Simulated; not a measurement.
# AlN (P6_3mc): V_N, q = +1, part 2 of 2

How does the lattice of AlN (P6_3mc) respond to V_N at charge +1, and which states lie at the filling edge? The model is a cell of 128 host atoms with 1 N taken out.

Plane-wave PAW DFT, PBEsol and HSE06; relaxation and single points of a defect supercell at fixed charge in a uniform background.

So far. Step 3 (Single point): Under PBEsol at the zone centre alone the largest force component on this structure is 0.05 eV/Å. Filled and empty levels lie 3.83 eV apart.

### 4. Single point on the relaxed structure

Level of this step: plane-wave PAW DFT, PBEsol; single point of a supercell at fixed charge in a uniform background; PAW set soft_1.

This run also reports how far each state near the gap is spread.

The sampling is now one point at (¼, ¼, ¼).

Input file qp1.quarter/input.yaml:

```yaml
crystal:
  checkpoint: "../qp1.relax.run"
  host: checkpoint
total_charge: 1
basis:
  ecutwfc: 420
  xc_grid: 2
hamiltonian:
  xc: pbesol
  pseudopotentials: { kind: paw, paw: { folder: soft_1 }, xc_functional: pbe }
kpoints:
  mp_grid: { grid: [1, 1, 1], shift: [0.25, 0.25, 0.25] }
scf:
  occupations: { method: fixed }
  max_iter: 60
output:
  forces: true
  charged_corrections:
    epsilon: [4.49, 4.49, 4.72]
    static_epsilon: [8.15, 8.15, 9.65]
    defect_position: [0.553575, 0.636908, 0.75]
  eigenvalues: true
  eigenstates: { localisation: true }
  populations: true
checkpoint:
  read: "../qp1.relax.run"
  write: "../qp1.quarter.run"
  compress: false
  write_wavefunctions: false
  write_every: 100000
```

Run with:

```sh
dft run input.yaml --threads 8 --pin off --max-ram 18841MiB --backend cpu --events-out ev --progress --plain --runs-dir out
```

Numbers of over 12 decimals in the logs are rounded to 6 here.

Output:

```text
[...]
Crystal: 127 atoms, lattice volume = 1338.931 Å³
Basis set: ecut = 420 eV, 26161 PW (Γ), exchange–correlation on 200×200×160 points (8 copies of the dense FFT grid, shifted against one another)
Bands: 380, of which v1, the nominal top of the filled ones, is band 253 counted from 1 (252 counted from 0)
Symmetry: 1 space group operations
[...]
k-points: 1
[...]
SCF iter   1: F=—  HF=-57607.939488 eV  |F-HF|=—  |Δ(HF+E_count)|=         —  Δρ=8.84e-7  dr2=1.21e-8  ethr=7.56e-12  ⟨swp⟩=3.0  Hψ=879  notcnv=0
[...]
SCF iter   2: F=-57607.939488 eV  HF=-57607.939488 eV  |F-HF|=9.02e-10  |Δ(HF+E_count)|=   1.41e-9  Δρ=4.76e-7  dr2=3.55e-9  ethr=2.39e-12  ⟨swp⟩=2.0  Hψ=637  notcnv=0
SCF 1 converged in 2 iterations: F = -57607.939488 eV  dr2 = 3.55e-9
[...]
SCF converged after 2 iterations
Free energy (F): -57607.939488 eV
[...]
atom 112  N     -0.00233611    -0.00065231    -0.00021590
  [... 4 atoms left out ...]
  atom 117  Al     0.00067836    -0.00244337     0.00197656
[...]
atom 124  N     -0.00244480    -0.00195133    -0.00012851
  [... 1 atom left out ...]
  atom 126  N     -0.00365842     0.00019737    -0.00074465
  [... 1 atom left out ...]
  max |Σ_I F_I| component: 4.26e-5 eV/Å
[...]
--- Band table (eV) ---
[...]
--- Löwdin populations: 127 sites ---
  site symbol       q [e]
     0     Al      1.9373
     1     Al      1.9350
[...]
31      N      5.9848
[...]
50     Al      2.0820
[...]
54     Al      2.1095
[...]
93      N      5.9847
[...]
101     Al      2.1093
  [... 6 atoms left out ...]
   108      N      5.9848
  [... 2 atoms left out ...]
   111      N      5.9833
  [... 4 atoms left out ...]
   116     Al      2.1019
  [... 6 atoms left out ...]
   123      N      5.9832
  [... 1 atom left out ...]
   125      N      5.9832
  [... 1 atom left out ...]
  spilling = 0.007783 (of n_electrons = 506.000000)
[key lines of the parts left out:]
Fermi energy:    7.272858 eV
```

The job ended after 19 s (8 threads of Arm Neoverse V1, shared host; peak memory 2.8 GiB).

States next to the filling edge at the first k-point, on the run's own zero (eigenstates.tsv). The participation number counts the atoms that a state is spread over, of 127; bands count from 0.

| spin | band | energy (eV) | occupation | participation | largest share on | share |
| --- | --- | --- | --- | --- | --- | --- |
| both | 247 | 6.612 | 2.00 | 64.0 | N42 | 0.03 |
| both | 248 | 6.652 | 2.00 | 67.1 | N14 | 0.03 |
| both | 249 | 6.709 | 2.00 | 49.4 | N57 | 0.03 |
| both | 250 | 6.721 | 2.00 | 56.7 | N25 | 0.05 |
| both | 251 | 6.769 | 2.00 | 63.6 | N64 | 0.03 |
| both | 252 | 7.273 | 2.00 | 15.0 | Al55 | 0.12 |
| both | 253 | 10.804 | 0.00 | 12.2 | Al117 | 0.20 |
| both | 254 | 10.917 | 0.00 | 12.6 | Al51 | 0.22 |
| both | 255 | 10.971 | 0.00 | 11.0 | Al55 | 0.18 |
| both | 256 | 12.146 | 0.00 | 95.1 | N28 | 0.03 |
| both | 257 | 12.176 | 0.00 | 106.0 | N60 | 0.02 |

Under PBEsol at one point at (¼, ¼, ¼), the highest filled state is spread over 15 of 127 atoms, and the lowest empty one, 3.53 eV above it, is spread over 12 of 127 atoms.

Löwdin populations of the atoms near the centre, and their excess over far atoms of the same element, which can also hold differences between inequivalent host sites (the log counts sites from 0):

| atom | distance from the centre (Å) | electrons | excess |
| --- | --- | --- | --- |
| Al55 | 1.93 | 2.110 | 0.172 |
| Al102 | 1.93 | 2.109 | 0.172 |
| Al117 | 1.94 | 2.102 | 0.164 |
| Al51 | 1.99 | 2.082 | 0.144 |
| N126 | 3.05 | 5.983 | -0.008 |
| N124 | 3.06 | 5.983 | -0.008 |
| N112 | 3.06 | 5.983 | -0.008 |
| N94 | 3.06 | 5.985 | -0.007 |

### 5. Single point on the relaxed structure

The relaxed structure is kept and the sampling changed to a 2×2×2 shifted mesh.

The sampling is now a 2×2×2 shifted mesh.

qp1.mesh/input.yaml, as its differences from qp1.quarter/input.yaml of step 4:

```diff
@@ -11,3 +11,3 @@
 kpoints:
-  mp_grid: { grid: [1, 1, 1], shift: [0.25, 0.25, 0.25] }
+  mp_grid: { grid: [2, 2, 2], shift: [0.5, 0.5, 0.5] }
 scf:
@@ -22,7 +22,5 @@
   eigenvalues: true
-  eigenstates: { localisation: true }
-  populations: true
 checkpoint:
   read: "../qp1.relax.run"
-  write: "../qp1.quarter.run"
+  write: "../qp1.mesh.run"
   compress: false
```

Output:

```text
[...]
Crystal: 127 atoms, lattice volume = 1338.931 Å³
Basis set: ecut = 420 eV, 26161 PW (Γ), exchange–correlation on 200×200×160 points (8 copies of the dense FFT grid, shifted against one another)
Bands: 380, of which v1, the nominal top of the filled ones, is band 253 counted from 1 (252 counted from 0)
Symmetry: 1 space group operations
[...]
k-points: 4 of 8 (time reversal used)
[...]
SCF iter   6: F=-57607.653787 eV  HF=-57607.653787 eV  |F-HF|=4.24e-8  |Δ(HF+E_count)|=   1.31e-7  Δρ=2.60e-6  dr2=8.07e-8  ethr=1.98e-11  ⟨swp⟩=16.5  Hψ=10883  notcnv=0
SCF 1 converged in 6 iterations: F = -57607.653787 eV  dr2 = 8.07e-8
[...]
SCF converged after 6 iterations
Free energy (F): -57607.653787 eV
[...]
Internal energy: -57607.653787 eV  (E = F + TS)
E sigma→0 (E₀):  -57607.653787 eV
Fermi energy:    7.272956 eV
[...]
--- Forces (eV/Å), atoms counted from 1 ---
  atom   1  Al    -0.00971874     0.00674706    -0.00620435
  atom   2  Al    -0.01422531     0.00657267     0.00679009
  [... 29 atoms left out ...]
  atom  32  N      0.01434229    -0.00897417     0.00810812
  [... 18 atoms left out ...]
  atom  51  Al    -0.01645661     0.01072094    -0.00785706
  [... 3 atoms left out ...]
  atom  55  Al    -0.01177601    -0.00730576    -0.00510136
  [... 38 atoms left out ...]
  atom  94  N      0.01557256    -0.01016862    -0.00931080
  [... 7 atoms left out ...]
  atom 102  Al    -0.00318315     0.01038334    -0.00433889
  [... 6 atoms left out ...]
  atom 109  N      0.01333024    -0.01050827     0.00842286
  [... 2 atoms left out ...]
  atom 112  N      0.01252439    -0.00939321     0.00299969
  [... 4 atoms left out ...]
  atom 117  Al     0.01000508    -0.00783080     0.01852980
  [... 6 atoms left out ...]
  atom 124  N      0.01255481    -0.01045520     0.00309648
  [... 1 atom left out ...]
  atom 126  N      0.00761627    -0.00631613     0.01280053
  [... 1 atom left out ...]
  max |Σ_I F_I| component: 5.48e-5 eV/Å
[...]
--- Band table (eV) ---
[...]
[... further k-points left out ...]
```

Wall time 94 s (8 threads); peak memory 8.7 GiB.

Under PBEsol at a 2×2×2 shifted mesh the largest force component on this structure is 0.03 eV/Å. Filled and empty levels lie 3.53 eV apart.

### 6. Single point on the relaxed structure, HSE06

Exact exchange opens the gap and lessens the self-interaction that spreads bound carriers; this run is a single point, since a relaxation would cost many times more. This run also reports how far each state near the gap is spread.

The sampling is now the zone centre alone.

Input file qp1.hyb/input.yaml:

```yaml
crystal:
  checkpoint: "../qp1.relax.run"
  host: checkpoint
total_charge: 1
basis:
  ecutwfc: 420
  xc_grid: 2
hamiltonian:
  xc: hse06
  pseudopotentials: { kind: paw, paw: { folder: soft_1 } }
kpoints:
  mp_grid: { grid: [1, 1, 1] }
scf:
  occupations: { method: fixed }
  max_iter: 60
output:
  forces: true
  charged_corrections:
    epsilon: [4.49, 4.49, 4.72]
    static_epsilon: [8.15, 8.15, 9.65]
    defect_position: [0.553575, 0.636908, 0.75]
  eigenvalues: true
  eigenstates: { localisation: true }
  populations: true
checkpoint:
  read: "../qp1.relax.run"
  write: "../qp1.hyb.run"
  compress: false
  write_wavefunctions: false
  write_every: 100000
```

Output:

```text
[...]
Warning: checkpoint.read: hamiltonian.xc differs: saved pbesol, current hse06; the SCF iterates under this deck's functional from the saved state
[...]
exact exchange: scf.exx.singularity resolves to wigner_seitz, which cuts the screened interaction at the faces of the exchange supercell's Wigner-Seitz cell, so that each pair interacts once, at the shortest of its separations (the periodic images that this [...]
[...]
davidson cushion auto → on  (no smearing: the cushion is to keep the highest requested band from converging to the state above it; pin scf.eigensolver.cushion to override)
Crystal: 127 atoms, lattice volume = 1338.931 Å³
Basis set: ecut = 420 eV, 26161 PW (Γ), exchange–correlation on 200×200×160 points (8 copies of the dense FFT grid, shifted against one another)
Bands: 380, of which v1, the nominal top of the filled ones, is band 253 counted from 1 (252 counted from 0)
Symmetry: 1 space group operations
[...]
k-points: 1
[...]
[... 2 atoms left out ...]
  atom 112  N     -0.02077136    -0.01753030    -0.02955144
  [... 4 atoms left out ...]
  atom 117  Al    -0.17570558     0.09942427     0.10469112
[...]
atom 124  N      0.00298409     0.02234361    -0.02947435
  [... 1 atom left out ...]
  atom 126  N      0.04152521    -0.02584764    -0.02857958
  [... 1 atom left out ...]
  max |Σ_I F_I| component: 1.64e-4 eV/Å
[...]
--- Band table (eV) ---
[...]
--- Löwdin populations: 127 sites ---
  site symbol       q [e]
     0     Al      1.8755
     1     Al      1.8733
[...]
31      N      6.0415
[...]
50     Al      2.0252
[...]
54     Al      2.0568
[...]
93      N      6.0416
[...]
101     Al      2.0566
  [... 6 atoms left out ...]
   108      N      6.0415
  [... 2 atoms left out ...]
   111      N      6.0400
  [... 4 atoms left out ...]
   116     Al      2.0528
  [... 6 atoms left out ...]
   123      N      6.0400
  [... 1 atom left out ...]
   125      N      6.0402
  [... 1 atom left out ...]
  spilling = 0.008436 (of n_electrons = 506.000000)
[key lines of the parts left out:]
Free energy (F): -58801.845717 eV
Fermi energy:    6.554298 eV
```

It took 3 min on 8 threads; peak memory 4.6 GiB; 23 min of CPU time.

Under HSE06 at the zone centre alone the largest force component on this structure is 0.22 eV/Å, so it isn't at rest in these settings.

Under HSE06 at the zone centre alone, the highest filled state is spread over 12 of 127 atoms, and the lowest empty one, 4.83 eV above it, is spread over 12 of 127 atoms.

### 7. Single point

Exact exchange opens the gap and lessens the self-interaction that spreads bound carriers; this run is a single point, since a relaxation would cost many times more.

The sampling is now one point at (¼, ¼, ¼).

qp1.hybq/input.yaml, as its differences from qp1.hyb/input.yaml of step 6:

```diff
@@ -11,3 +11,3 @@
 kpoints:
-  mp_grid: { grid: [1, 1, 1] }
+  mp_grid: { grid: [1, 1, 1], shift: [0.25, 0.25, 0.25] }
 scf:
@@ -22,7 +22,5 @@
   eigenvalues: true
-  eigenstates: { localisation: true }
-  populations: true
 checkpoint:
   read: "../qp1.relax.run"
-  write: "../qp1.hyb.run"
+  write: "../qp1.hybq.run"
   compress: false
```

Output:

```text
[...]
Warning: kpoints.mp_grid.shift: disabling space-group detection — at a shift other than 0 and half a step a hybrid functional's run that is held to the crystal's symmetry can end above its lowest state, and by default nothing tells of it, so the full k-mesh [...]
[...]
Crystal: 127 atoms, lattice volume = 1338.931 Å³
Basis set: ecut = 420 eV, 26161 PW (Γ), exchange–correlation on 200×200×160 points (8 copies of the dense FFT grid, shifted against one another)
Bands: 380, of which v1, the nominal top of the filled ones, is band 253 counted from 1 (252 counted from 0)
Symmetry: 1 space group operations
k-points: 1
[...]
SCF iter   5: F=-58773.124563 eV  HF=-58773.124670 eV  |F-HF|=1.07e-4  |Δ(HF+E_count)|=   2.64e-4  Δρ=7.60e-5  dr2=1.20e-4  ethr=2.87e-7  ⟨swp⟩=4.0  Hψ=1035  notcnv=0
SCF 1 stopped early in 5 iterations: F = -58773.124563 eV  dr2 = 1.20e-4
[...]
Frozen-core exchange: fock
[...]
Fermi energy:    6.700052 eV
[...]
--- Forces (eV/Å), atoms counted from 1 ---
  atom   1  Al    -0.00148096    -0.00090956     0.00120014
  atom   2  Al    -0.00766692    -0.00808593     0.00236273
  [... 29 atoms left out ...]
  atom  32  N      0.00049082     0.05352157     0.02873316
  [... 18 atoms left out ...]
  atom  51  Al    -0.00162019     0.00213735    -0.19428068
  [... 3 atoms left out ...]
  atom  55  Al    -0.00344484    -0.20127738     0.06777332
  [... 38 atoms left out ...]
  atom  94  N      0.04705628    -0.02830843     0.02549347
  [... 7 atoms left out ...]
  atom 102  Al     0.16880995     0.09998193     0.06847336
  [... 6 atoms left out ...]
  atom 109  N     -0.04771477    -0.02981976     0.02919060
  [... 2 atoms left out ...]
  atom 112  N     -0.02040416    -0.01211934    -0.05255896
  [... 4 atoms left out ...]
  atom 117  Al    -0.17242887     0.09754317     0.07374362
  [... 6 atoms left out ...]
  atom 124  N     -0.00154166     0.01926246    -0.05243069
  [... 1 atom left out ...]
  atom 126  N      0.01580920    -0.01105390    -0.05128753
  [... 1 atom left out ...]
  max |Σ_I F_I| component: 1.01e-4 eV/Å
[...]
--- Band table (eV) ---
[...]
[key lines of the parts left out:]
Free energy (F): -58802.815391 eV
```

Elapsed: 7.9 min, on 8 threads; peak memory 5.4 GiB.

Under HSE06 at one point at (¼, ¼, ¼) the largest force component on this structure is 0.20 eV/Å, so it isn't at rest in these settings. Filled and empty levels lie 4.56 eV apart, against 3.53 eV under PBEsol at the same k-points.

From the caveats of place-levels on the HSE06 run of this state at one point at (¼, ¼, ¼), each cut to its opening words:

- charge +1: how wide its charge is, is not read beside other atoms or cores, and a band state would take no correction

### 8. Summary of results

| Property | Result |
| --- | --- |
| charge | +1 |
| total moment | none, the run has no spin polarisation |
| energy gained in the first finished relaxation of this state as set up | 2.26 eV, from the randomly displaced start |
| largest displacement from the ideal sites (PBEsol) | 0.08 Å |
| atoms nearest to the centre (PBEsol) | Al 1.93, Al 1.93, Al 1.94, Al 1.99, N 3.05, N 3.06, N 3.06, N 3.06, N 3.06, N 3.06, Al 3.09, N 3.10, N 3.10, N 3.10 Å |
| correction by place-levels, image charge and alignment (HSE06) | 0.16 eV |
| highest filled state at the first k-point (PBEsol, one point at (¼, ¼, ¼)) | spread over 15 of 127 atoms |
| lowest empty state at the first k-point (PBEsol, one point at (¼, ¼, ¼)) | 3.53 eV above it, spread over 12 of 127 atoms |
| highest filled state at the first k-point (HSE06, zone centre alone) | spread over 12 of 127 atoms |
| lowest empty state at the first k-point (HSE06, zone centre alone) | 4.83 eV above it, spread over 12 of 127 atoms |

**Reading.** At charge +1 the cell relaxes by 2.26 eV from its start (a figure that depends in part on that start) in its first finished relaxation; after the last one (PBEsol) atoms stand up to 0.08 Å from the ideal sites; at the first k-point (PBEsol, one point at (¼, ¼, ¼)) the highest filled state is spread over 15 of 127 atoms and the lowest empty one lies 3.53 eV above it. place-levels (HSE06) holds charge +1 at 0 μB, and puts (+1/0) at 4.24 eV above the valence top, with a gap of 5.54 eV. The energy fell by 2.258 eV from the randomly displaced start; against the sites as typed, Al51 ends farthest off, by 0.08 Å, once the mean shift is taken out. Under HSE06 at the zone centre alone the largest force component on this structure is 0.22 eV/Å, so it isn't at rest in these settings. What this leaves open (PBEsol results): one k-point off the zone centre stands for the whole zone; PBEsol makes the gap too small and tends to spread out bound carriers.

[Logs are printed without paths, hosts, clocks, repeated set-up lines and the standing remarks that a program may print on its own settings, such as how far it seeks lower states.]

[Hosts, paths, dates, database ids (printed as entryN), source tags and the programs' standing remarks are cut or masked in the printed files.]

[A defect's name tells the site on which it was built; relaxed atoms can leave that site.]

[For some hosts the program warned that the k-mesh of the response run may be too coarse for force constants and the static dielectric constant; such warnings are not shown here.]
